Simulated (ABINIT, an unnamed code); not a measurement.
# MoF6 (Im-3m): one GW calculation in two programs, part 2 of 2

At matched settings, how closely do two programs agree for MoF6 (Im-3m)?

ABINIT 10.8.3 and the unnamed code; LDA and many-body steps on it, plane waves. Known limits of the many-body steps: not at the basis limit; no spin-orbit coupling; coarse k mesh.

So far. Step 3 (Screening, 2×2×2 mesh, 112 bands, screening to 114.3 eV): Local fields lower ε∞ by 31 %. On a Γ-centred mesh this coarse the value itself is usually too large, while a short band sum pulls it down. Step 4 (ABINIT, norm-conserving, Godby-Needs plasmon pole): The gap on the mesh goes from 4.29 eV to 8.76 eV, a correction of +4.46 eV.

## Step 6: ABINIT, norm-conserving, contour deformation

This step: G0W0 on LDA, plane waves, norm-conserving pseudopotentials.

run.abi

```
acell 3*1.0 Angstrom
rprim 
  -3.167343216100 3.167343216100 3.167343216100
  3.167343216100 -3.167343216100 3.167343216100
  3.167343216100 3.167343216100 -3.167343216100
ntypat 2
znucl 42 9
natom 7
typat 1 2 2 2 2 2 2
xred 
  0.000000000000 0.000000000000 0.000000000000
  0.710671220000 0.710671220000 0.000000000000
  0.289328780000 0.289328780000 0.000000000000
  0.000000000000 0.289328780000 0.289328780000
  0.000000000000 0.710671220000 0.710671220000
  0.710671220000 0.000000000000 0.710671220000
  0.289328780000 0.000000000000 0.289328780000
pp_dirpath "pseudos"
pseudos "Mo.upf, F.upf"
ecut 36
ngkpt 2 2 2
nshiftk 1
shiftk 0 0 0
kptopt 1
chksymbreak 0
istwfk *1
occopt 1
irdwfk 1
optdriver 4
nband 112
gwcalctyp 2
ecutsigx 36
symsigma 1
nkptgw 2
kptgw 
  0.0000000000 0.0000000000 0.0000000000
  0.5000000000 0.0000000000 0.0000000000
bdgw 
  26 31
  27 30
ecuteps 4.2
irdscr 1
indata_prefix "in"
outdata_prefix "out"
tmpdata_prefix "tmp"
```

The run is started by

```console
$ OMP_NUM_THREADS=1 mpirun -n 4 abinit run.abi > log
```

Numbers of over 12 decimals in the logs are rounded to 6 here.

What it wrote:

```text
.Version 10.8.3 of ABINIT. v10.8.2 released Aug 2026.

 Symmetries : space group Im -3 m (#229); Bravais cI (body-center cubic)
[... echo of the input left out ...]
== DATASET  1 ==================================================================
-   mpi_nproc: 4, omp_nthreads: 1 (-1 if OMP is not activated)

--- !DatasetInfo
iteration_state: {dtset: 1, }
dimensions: {natom: 7, nkpt: 3, mband: 112, nsppol: 1, nspinor: 1, nspden: 1, mpw: 8992, }
cutoff_energies: {ecut:  36.0, pawecutdg:  -1.0, }
electrons: {nelect:   5.60000000E+01, charge:   0.00000000E+00, occopt:   1.00000000E+00, tsmear:   1.00000000E-02, }

 SIGMA: Calculation of the GW corrections

 Based on a program developped by R.W. Godby, V. Olevano, G. Onida, and L. Reining.
 Incorporated in ABINIT by V. Olevano, G.-M. Rignanese, and M. Torrent.
.Using double precision arithmetic ; gwpc =  8

[... cell and pseudopotentials left out ...]
--------------------------------------------------------------------------------

 ==== K-mesh for the wavefunctions ====
 Number of points in the irreducible wedge :     3
[... list of points left out ...]
 Together with 48 symmetry operations and time-reversal symmetry
 yields     8 points in the full Brillouin Zone.

 ==== Q-mesh for screening function ====
 Number of points in the irreducible wedge :     3
[... list of points left out ...]
 Together with 48 symmetry operations and time-reversal symmetry
 yields     8 points in the full Brillouin Zone.

 vcoul_init : cutoff-mode = AUXILIARY_FUNCTION
 q-points for optical limit:   1
     1)      0.000010    0.000020    0.000030
 setmesh: FFT mesh size selected  =    45x   45x   45
          total number of points  =        91125

 Number of electrons calculated from density =   56.0000; Expected =   56.0000
[...]
number of omega for Sigma on real axis              0
 max omega for Sigma on real axis  [eV]           0.00
 zcut for avoiding poles [eV]                     0.10

 EPSILON^-1 parameters (SCR file):
 dimension of the eps^-1 matrix on file            369
 dimension of the eps^-1 matrix used               369
 number of plane-waves for wavefunctions          8781
 number of bands                                   112
 number of q-points in IBZ                           3
 number of frequencies                              24
 number of real frequencies                         16
 number of imag frequencies                          8

 matrix elements of self-energy operator (all in [eV])

 Perturbative Calculation

--- !SelfEnergy_ee
iteration_state: {dtset: 1, }
kpoint     : [   0.000,    0.000,    0.000, ]
spin       : 1
KS_gap     :    4.409
QP_gap     :    8.714
Delta_QP_KS:    4.305
data: !SigmaeeData |
     Band     E0 <VxcDFT>   SigX SigC(E0)      Z dSigC/dE  Sig(E)    E-E0       E
       26  -4.388 -22.745 -29.804   5.367   0.743  -0.347 -24.001  -1.256  -5.644
       26   0.000   0.000   0.000   0.000   0.000   0.000   0.000   0.000   0.000
       27  -4.388 -22.745 -29.804   5.367   0.743  -0.347 -24.001  -1.256  -5.644
[...]
--- !SelfEnergy_ee
iteration_state: {dtset: 1, }
kpoint     : [   0.500,    0.000,    0.000, ]
spin       : 1
KS_gap     :    4.374
QP_gap     :    8.673
Delta_QP_KS:    4.299
data: !SigmaeeData |
     Band     E0 <VxcDFT>   SigX SigC(E0)      Z dSigC/dE  Sig(E)    E-E0       E
[...]
30  -0.093 -20.407 -14.915  -1.751   0.808  -0.237 -17.383   3.024   2.930
       30   0.000   0.000   0.000   0.000   0.000   0.000   0.000   0.000   0.000

== END DATASET(S) ==============================================================
================================================================================

 -outvars: echo values of variables after computation  --------
           etotal      0.0000000000E+00
            nband         112
             nkpt           3
          spgroup         229
 [... the other variables as echoed above ...]

 Calculation completed.
```

This step gave:

```yaml
g0w0_gap_on_the_points_computed: 8.574 eV
starting_gap_on_the_mesh: 4.294 eV
k_of_the_valence_top: 0, 0, 0
k_of_the_conduction_bottom: 0.5, 0, 0
z_at_the_valence_top: 0.743
z_at_the_conduction_bottom: 0.808
least_direct_g0w0_gap_on_the_computed_points: 8.665 eV
```

Against G0W0 in ABINIT (2×2×2 mesh, 112 bands, screening to 114.3 eV, Godby-Needs plasmon pole), the gap moves by −0.182 eV.

## Step 7: unnamed code, norm-conserving, Godby-Needs plasmon pole

This step: unnamed code; G0W0 on LDA, plane waves, norm-conserving pseudopotentials.

G0W0 replaces the xc potential by the self-energy, built once from these orbitals. Only a window of levels is corrected, while the sums run over the empty bands that the input names.

input.yaml

```yaml
crystal:
  lattice:
    - [-3.1673432161, 3.1673432161, 3.1673432161]
    - [3.1673432161, -3.1673432161, 3.1673432161]
    - [3.1673432161, 3.1673432161, -3.1673432161]
  atoms:
    - { symbol: Mo, position: [0.0, 0.0, 0.0] }
    - { symbol: F, position: [0.71067122, 0.71067122, 0.0] }
    - { symbol: F, position: [0.28932878, 0.28932878, 0.0] }
    - { symbol: F, position: [0.0, 0.28932878, 0.28932878] }
    - { symbol: F, position: [0.0, 0.71067122, 0.71067122] }
    - { symbol: F, position: [0.71067122, 0.0, 0.71067122] }
    - { symbol: F, position: [0.28932878, 0.0, 0.28932878] }
kpoints:
  mp_grid: { grid: [2, 2, 2] }
hamiltonian:
  xc: lda
  pseudopotentials: { kind: nc, accuracy: standard }
scf:
  occupations: { method: fixed }
gw:
  n_empty_bands: 84
  ecut_chi: 114.29
  qp_bands: [v2, c2]
  qp_kpoints: [[0.0, 0.0, 0.0], [0.5, 0.0, 0.0]]
  screening: { model: godby_needs }
  pair_densities: pseudo
  plasmon_pole_fit_frequency: 24.6478
basis:
  ecutwfc: 979.61
```

The run is started by

```console
$ dft run input.yaml --threads 4 --pin off --max-ram 5529MiB --backend cpu --events-out ev --progress --plain --runs-dir out
```

What it wrote:

```text
Warning: basis.ecutwfc = 979.61 eV is below the records' recommended 1142.878222 eV, and the density's cutoff is lower with it unless basis.ecutrho_ratio is high enough to keep the records' density cutoff: compare with a run at a higher cutoff
Engine: dft, aarch64-unknown-linux-gnu
Pseudopotentials: kind: nc
Pseudopotential: Mo, nc, valence charge 14, recommended cutoff 1088.45545 eV (normal), Mo.nc.paw (PseudoDojo's, or run here from an input of PseudoDojo's; its table is named by hamiltonian.pseudopotentials.accuracy)
Pseudopotential: F, nc, valence charge 7, recommended cutoff 1142.878222 eV (normal), F.nc.paw (PseudoDojo's, or run here from an input of PseudoDojo's; its table is named by hamiltonian.pseudopotentials.accuracy)
Functional definition: SPW92
  exchange = slater_x
  correlation = pw_c
Crystal: 7 atoms, lattice volume = 127.100 Å³
Basis set: ecut = 979.61 eV, 8781 PW (Γ)
Bands: 35, of which v1, the nominal top of the filled ones, is band 28 counted from 1 (27 counted from 0)
Symmetry: 48 space group operations
Space group: Im-3m (ITA 229), of the structure as read, at distance tolerance 5.0e-5 Å
k-points: 3 of 8
Non-local potential: Mo, projectors of the file, l = 0: 2, l = 1: 2, l = 2: 2
Non-local potential: F, projectors of the file, l = 0: 2, l = 1: 2, l = 2: 1
Initial density: superposition of atomic densities (chi_scale 0.1, normalization cell, long waves kept (reshape's long-wave potential 0.08 eV rms))
Initial wavefunctions: pseudopotential atomic-orbital guess
Functional: x = slater, c = lda
SCF iter   1: F=—  HF=-5930.799657 eV  |F-HF|=—  |Δ(HF+E_count)|=         —  Δρ=4.28e-2  dr2=1.08e0  ethr=3.10e-3  ⟨swp⟩=5.0  Hψ=466  notcnv=0  defer=12
preconditioner: auto → Resta (q_TF=auto, 2.380 Å⁻¹)  ε∞=3.7  [insulator: Δε(μ)=4.423 eV  Ē_g=13.899 eV  n_scr=18 (ndim 8)  ℏωp=22.8 eV  f_vac=0.349  ε∞_Penn≈3.7]
SCF iter   2: F=—  HF=-5930.496946 eV  |F-HF|=—  |Δ(HF+E_count)|=   3.03e-1  Δρ=2.32e-2  dr2=3.11e-1  ethr=1.93e-3  ⟨swp⟩=2.0  Hψ=137  notcnv=0  defer=13
SCF iter   3: F=—  HF=-5930.447586 eV  |F-HF|=—  |Δ(HF+E_count)|=   4.94e-2  Δρ=1.36e-2  dr2=2.55e-1  ethr=5.55e-4  ⟨swp⟩=3.7  Hψ=200  notcnv=0  defer=13
SCF iter   4: F=—  HF=-5930.397212 eV  |F-HF|=—  |Δ(HF+E_count)|=   5.04e-2  Δρ=1.84e-3  dr2=3.26e-3  ethr=4.56e-4  ⟨swp⟩=3.7  Hψ=183  notcnv=0  defer=13
SCF iter   5: F=—  HF=-5930.398440 eV  |F-HF|=—  |Δ(HF+E_count)|=   1.23e-3  Δρ=6.81e-4  dr2=5.61e-4  ethr=5.82e-6  ⟨swp⟩=2.3  Hψ=209  notcnv=0  defer=13
SCF iter   6: F=—  HF=-5930.398679 eV  |F-HF|=—  |Δ(HF+E_count)|=   2.38e-4  Δρ=1.07e-4  dr2=1.75e-5  ethr=1.00e-6  ⟨swp⟩=1.3  Hψ=115  notcnv=0  defer=8
SCF iter   7: F=—  HF=-5930.398705 eV  |F-HF|=—  |Δ(HF+E_count)|=   2.63e-5  Δρ=2.51e-5  dr2=6.97e-7  ethr=3.12e-8  ⟨swp⟩=3.0  Hψ=203  notcnv=0  defer=6
SCF iter   8: F=-5930.398705 eV  HF=-5930.398705 eV  |F-HF|=3.46e-9  |Δ(HF+E_count)|=   2.96e-7  Δρ=4.78e-6  dr2=2.64e-8  ethr=1.79e-10  ⟨swp⟩=10.3  Hψ=429  notcnv=0
SCF 1 converged in 8 iterations: F = -5930.398705 eV  dr2 = 2.64e-8
NSCF: frozen V_eff on 3 k-points
G₀W₀ screening: q 1/3
[... further progress lines ...]
NSCF: frozen V_eff on 1 k-points
SCF converged after 8 iterations
Free energy (F): -5930.398705 eV
Harris-Foulkes:  -5930.398705 eV  (|F-HF|=3.46e-9)
Internal energy: -5930.398705 eV  (E = F + TS)
E sigma→0 (E₀):  -5930.398705 eV
Fermi energy:    -2.939370 eV
--- Per-component energies (eV) ---
  E_band       = -784.566014
  E_kinetic    = 3203.799603
  E_local      = -7655.636761  (includes V_loc(G=0)·N_el)
  E_nonlocal   = -194.809646
  E_hartree    = 2569.823681
  E_xc         = -1149.780095
  E_vxc        = -1277.559429  (∫ρ·V_xc dr)
  E_ewald      = -2703.795488
  E_smearing   = -0.000000  (= −TS)
  E_closure    = 0.000000  (closes the sum)
  Σ components = -5930.398705   (vs F -5930.398705, Δ=0.00e0)
--- Band table (eV) ---
  k-point 0: bands = [... 24 lower, -3.3245, -2.9394, -2.9394, -2.9394, 1.4670, 1.4670, 1.4670, 5.9217, ... 3 higher]
  k-point 1: bands = [... 24 lower, -3.3494, -3.1011, -3.0381, -3.0197, 1.3515, 1.3519, 1.4772, 6.0083, ... 3 higher]
  k-point 2: bands = [... 24 lower, -3.4115, -2.9779, -2.9779, -2.9779, 1.4659, 1.4659, 1.4659, 5.7289, ... 3 higher]
--- G₀W₀: ω_p = 24.6478 eV, 8 q-points, 84 empty bands' worth ---
  eigenvalues of the whole cell's RPA ε∞ on this k-mesh (on a slab, of 1 + 4πα/V) = 1.9814, 1.9814, 1.9814; static W/v taken at q = 0 is 0.504698
  GN-PPA: 297240/966661 pairs with Re ω̃² < 0 across q-mesh
  bands read: the sum over 112 bands ends inside a degenerate multiplet in 1 slot, whose members it reads at an even weight; the widest, k=0: bands 111 to 113 (counted from 1) at 2/3 each
  `?` marks the rows in doubt; gw_qp.tsv's column doubts and the gw_qp event give each row's grounds
    ik  band        ε_KS         Σx   Σc(E_QP)       V_xc       Z   E_QP_lin       E_QP  E_QP is
     0    27     -2.9394   -30.4746     6.1032   -22.7436  0.7684    -4.5920    -4.5672  root
     0    28     -2.9394   -30.4746     6.1032   -22.7436  0.7684    -4.5920    -4.5672  root
     0    29      1.4670   -15.3442    -2.1103   -20.8215  0.8350     4.5277     4.8340  root ?
     0    30      1.4670   -15.3442    -2.1103   -20.8215  0.8350     4.5277     4.8340  root ?
     1    27     -3.0381   -30.2432     6.0885   -22.5133  0.7684    -4.7042    -4.6795  root
     1    28     -3.0197   -30.3237     6.1021   -22.5811  0.7682    -4.6854    -4.6603  root
     1    29      1.3515   -14.9415    -2.2951   -20.4168  0.8353     4.3709     4.5318  root ?
     1    30      1.3519   -14.9015    -2.2964   -20.4077  0.8356     4.3769     4.5617  root ?
```

The job ended after 10 s (4 threads; peak memory 0.64 GiB).

Numbers from this step:

```yaml
g0w0_gap_on_the_points_computed: 9.099 eV
starting_gap_on_the_mesh: 4.291 eV
z_at_the_valence_top: 0.7684
z_at_the_conduction_bottom: 0.8353
k_of_the_valence_top: 0, 0, 0
k_of_the_conduction_bottom: 0, 0, -0.5
gap_by_the_linearised_equation: 8.963 eV
```

Against G0W0 in ABINIT (2×2×2 mesh, 112 bands, screening to 114.3 eV, Godby-Needs plasmon pole), the gap moves by +0.343 eV.

## Step 8: unnamed code, PAW, contour deformation

This step: G0W0 on LDA, plane waves, PAW.

Edit input.yaml of step 7 so:

```diff
@@ -17,3 +17,2 @@
   xc: lda
-  pseudopotentials: { kind: nc, accuracy: standard }
 scf:
@@ -25,6 +24,2 @@
   qp_kpoints: [[0.0, 0.0, 0.0], [0.5, 0.0, 0.0]]
-  screening: { model: godby_needs }
-  pair_densities: pseudo
-  plasmon_pole_fit_frequency: 24.6478
-basis:
-  ecutwfc: 979.61
+  screening: { model: contour_deformation }
```

What it wrote:

```text
[...]
Crystal: 7 atoms, lattice volume = 127.100 Å³
Basis set: ecut = 420 eV, 2491 PW (Γ)
Bands: 35, of which v1, the nominal top of the filled ones, is band 28 counted from 1 (27 counted from 0)
Symmetry: 48 space group operations
[...]
k-points: 3 of 8
[...]
SCF iter   1: F=—  HF=-9605.672335 eV  |F-HF|=—  |Δ(HF+E_count)|=         —  Δρ=1.42e-2  dr2=1.66e-1  ethr=1.77e-3  ⟨swp⟩=4.0  Hψ=375  notcnv=0  defer=11
[...]
SCF iter   7: F=-9605.624848 eV  HF=-9605.624848 eV  |F-HF|=4.60e-8  |Δ(HF+E_count)|=   5.20e-7  Δρ=4.73e-6  dr2=2.11e-8  ethr=1.79e-10  ⟨swp⟩=9.3  Hψ=351  notcnv=0
SCF 1 converged in 7 iterations: F = -9605.624848 eV  dr2 = 2.11e-8
[...]
NSCF: frozen V_eff on 3 k-points
G₀W₀ screening: q 1/3
[... further progress lines ...]
[...]
SCF converged after 7 iterations
Free energy (F): -9605.624848 eV
[...]
Internal energy: -9605.624848 eV  (E = F + TS)
E sigma→0 (E₀):  -9605.624848 eV
Fermi energy:    -2.985471 eV
[...]
--- Band table (eV) ---
  k-point 0: bands = [... 24 lower, -3.3560, -2.9855, -2.9855, -2.9855, 1.4253, 1.4253, 1.4253, 5.8584, ... 3 higher]
  k-point 1: bands = [... 24 lower, -3.3805, -3.1476, -3.0840, -3.0657, 1.3095, 1.3096, 1.4358, 5.9778, ... 3 higher]
  k-point 2: bands = [... 24 lower, -3.4403, -3.0233, -3.0233, -3.0233, 1.4249, 1.4249, 1.4249, 5.6967, ... 3 higher]
--- G₀W₀: contour deformation, 5 samples at zero and on the imaginary axis and 0 off it, 8 q-points, 84 empty bands' worth ---
[...]
0    27     -2.9855   -31.8035     6.1564   -24.3748  0.7292    -4.2936    -4.2578  root
     0    28     -2.9855   -31.8035     6.1564   -24.3748  0.7292    -4.2936    -4.2578  root
     0    29      1.4253   -18.3124    -2.8733   -24.2856  0.7977     4.6521     4.5251  root ?
     0    30      1.4253   -18.3124    -2.8733   -24.2856  0.7977     4.6521     4.5251  root ?
     1    27     -3.0840   -31.5498     6.1484   -24.1176  0.7285    -4.4052    -4.3679  root
     1    28     -3.0657   -31.6352     6.1604   -24.1920  0.7285    -4.3856    -4.3484  root
     1    29      1.3095   -17.8589    -2.8874   -23.8204  0.8007     4.5037     4.3836  root ?
     1    30      1.3096   -17.8315    -2.9165   -23.8262  0.8007     4.5091     4.3878  root ?
```

Run time: 4 s. Hardware: 4 threads; peak memory 0.4 GiB.

This step gave:

| Property | Result |
| --- | --- |
| G0W0 gap on the points computed | 8.641 eV |
| starting gap on the mesh | 4.295 eV |
| Z at the valence top | 0.7292 |
| Z at the conduction bottom | 0.8007 |
| k of the valence top | 0, 0, 0 |
| k of the conduction bottom | 0, 0, -0.5 |
| gap by the linearised equation | 8.797 eV |

Against G0W0 in ABINIT (2×2×2 mesh, 112 bands, screening to 114.3 eV, contour deformation), the gap moves by +0.067 eV.

## Step 9: unnamed code, norm-conserving, contour deformation

This step: G0W0 on LDA, plane waves, norm-conserving pseudopotentials.

Edit input.yaml of step 8 so:

```diff
@@ -17,2 +17,3 @@
   xc: lda
+  pseudopotentials: { kind: nc, accuracy: standard }
 scf:
@@ -25 +26,4 @@
   screening: { model: contour_deformation }
+  pair_densities: pseudo
+basis:
+  ecutwfc: 979.61
```

What it wrote:

```text
[...]
Crystal: 7 atoms, lattice volume = 127.100 Å³
Basis set: ecut = 979.61 eV, 8781 PW (Γ)
Bands: 35, of which v1, the nominal top of the filled ones, is band 28 counted from 1 (27 counted from 0)
Symmetry: 48 space group operations
[...]
k-points: 3 of 8
[...]
0    29      1.4670   -15.3442    -2.6795   -20.8215  0.7989     4.3609     4.2648  root
     0    30      1.4670   -15.3442    -2.6795   -20.8215  0.7989     4.3609     4.2648  root
     1    27     -3.0381   -30.2432     6.1695   -22.5133  0.7306    -4.6564    -4.5985  root
     1    28     -3.0197   -30.3237     6.1816   -22.5811  0.7305    -4.6384    -4.5807  root
     1    29      1.3515   -14.9415    -2.6976   -20.4168  0.8018     4.2207     4.1292  root
     1    30      1.3519   -14.9015    -2.7248   -20.4077  0.8018     4.2257     4.1333  root
[key lines of the parts left out:]
SCF converged after 8 iterations
Free energy (F): -5930.398705 eV
Fermi energy:    -2.939370 eV
```

It took 8.6 s on 4 threads; peak memory 0.64 GiB.

Numbers from this step:

| Property | Result |
| --- | --- |
| G0W0 gap on the points computed | 8.623 eV |
| starting gap on the mesh | 4.291 eV |
| k of the valence top | 0, 0, 0 |
| k of the conduction bottom | 0, 0, -0.5 |
| gap by the linearised equation | 8.770 eV |

Against G0W0 in ABINIT (2×2×2 mesh, 112 bands, screening to 114.3 eV, contour deformation), the gap moves by +0.049 eV.

## Step 10: The runs together

Times are wall times on the hardware named with each run, good to a factor of about two. A run's time includes the screening step that it read.

```csv
run,mesh,bands,screening cutoff (eV),DFT gap (eV),gap on the mesh (eV),direct (eV),ε∞ used,time
"ABINIT, norm-conserving, Godby-Needs plasmon pole",2×2×2,112,114.3,4.294,8.756,8.849,1.98,-
"ABINIT, norm-conserving, contour deformation",2×2×2,112,114.3,4.294,8.574,8.665,1.98,-
"unnamed code, norm-conserving, Godby-Needs plasmon pole",2×2×2,112,114.29,4.291,9.099,-,1.98,10 s
"unnamed code, PAW, contour deformation",2×2×2,112,114.29,4.295,8.641,-,1.98,4 s
"unnamed code, norm-conserving, contour deformation",2×2×2,112,114.29,4.291,8.623,-,1.98,8.6 s
```

## Step 11: What came out

| Quantity | Value |
| --- | --- |
| ABINIT, norm-conserving, Godby-Needs plasmon pole | 8.756 eV |
| ABINIT, norm-conserving, contour deformation | 8.574 eV |
| unnamed code, norm-conserving, Godby-Needs plasmon pole | 9.099 eV |
| unnamed code, PAW, contour deformation | 8.641 eV |
| unnamed code, norm-conserving, contour deformation | 8.623 eV |
| known limits | not at the basis limit; no spin-orbit coupling; coarse k mesh |

What this shows: unnamed code, norm-conserving, Godby-Needs plasmon pole lies +0.343 eV from ABINIT, norm-conserving, Godby-Needs plasmon pole; the starts differ by −0.003 eV and the shifts by +0.346 eV. The unnamed code solves the quasiparticle equation for its root while ABINIT linearises it; linearised, the unnamed code gives 8.963 eV, +0.207 eV from ABINIT. The unnamed code, PAW, contour deformation lies +0.067 eV from ABINIT, norm-conserving, contour deformation; the starts differ by +0.001 eV and the shifts by +0.066 eV. The unnamed code solves the quasiparticle equation for its root while ABINIT linearises it; linearised, the unnamed code gives 8.797 eV, +0.223 eV from ABINIT. The unnamed code, norm-conserving, contour deformation lies +0.049 eV from ABINIT, norm-conserving, contour deformation; the starts differ by −0.003 eV and the shifts by +0.052 eV. The unnamed code solves the quasiparticle equation for its root while ABINIT linearises it; linearised, the unnamed code gives 8.771 eV, +0.197 eV from ABINIT. Rows with PAW differ in potentials and in the treatment of core-valence exchange; only pairs with norm-conserving files and the same frequency model test the programs themselves. The unnamed code builds its density on the GW mesh itself and its time holds the whole chain; ABINIT read a density from a denser mesh. Bands and cutoff are finite, so the gap is not at the basis limit. The miss can reach some tenths of an eV and take either sign; the mesh is an error of its own. In the G0W0 runs levels were corrected at 2 k points alone, so a gap called «on the mesh» is the least over those, and an edge elsewhere would be missed. The 2×2×2 mesh is coarse for this cell (its supercell is 11 Å along the shortest edge). The RPA ε∞ on it, from the LDA start, is 1.98; such meshes misread the long-range screening, most where the gap is narrow. The many-body steps are scalar-relativistic: spin-orbit coupling is not in them. The program marks a band-edge row as in doubt, so the gap is less sure than its digits.

[Paths, hosts, dates, memory and timing lines, banners, echoed tables and standing remarks are left out of the program output.]

[Logs are printed without paths, hosts, clocks, repeated set-up lines and the standing remarks that a program may print on its own settings, such as how far it seeks lower states.]

[Runs of the session that timed out or met a known fault of the program may be left out.]

[Hosts, paths, dates, database ids (printed as entryN), source tags and the programs' standing remarks are cut or masked in the printed files.]

[G0W0 gaps are taken among the corrected bands and points alone; a level outside them can change the order at an edge.]

[Where the unnamed code stands beside ABINIT at settings called matched, ABINIT's density can come from a denser mesh and the files from another edition; pairs whose starting gaps differed by over 0.03 eV were left out, so agreement reads better than it is.]
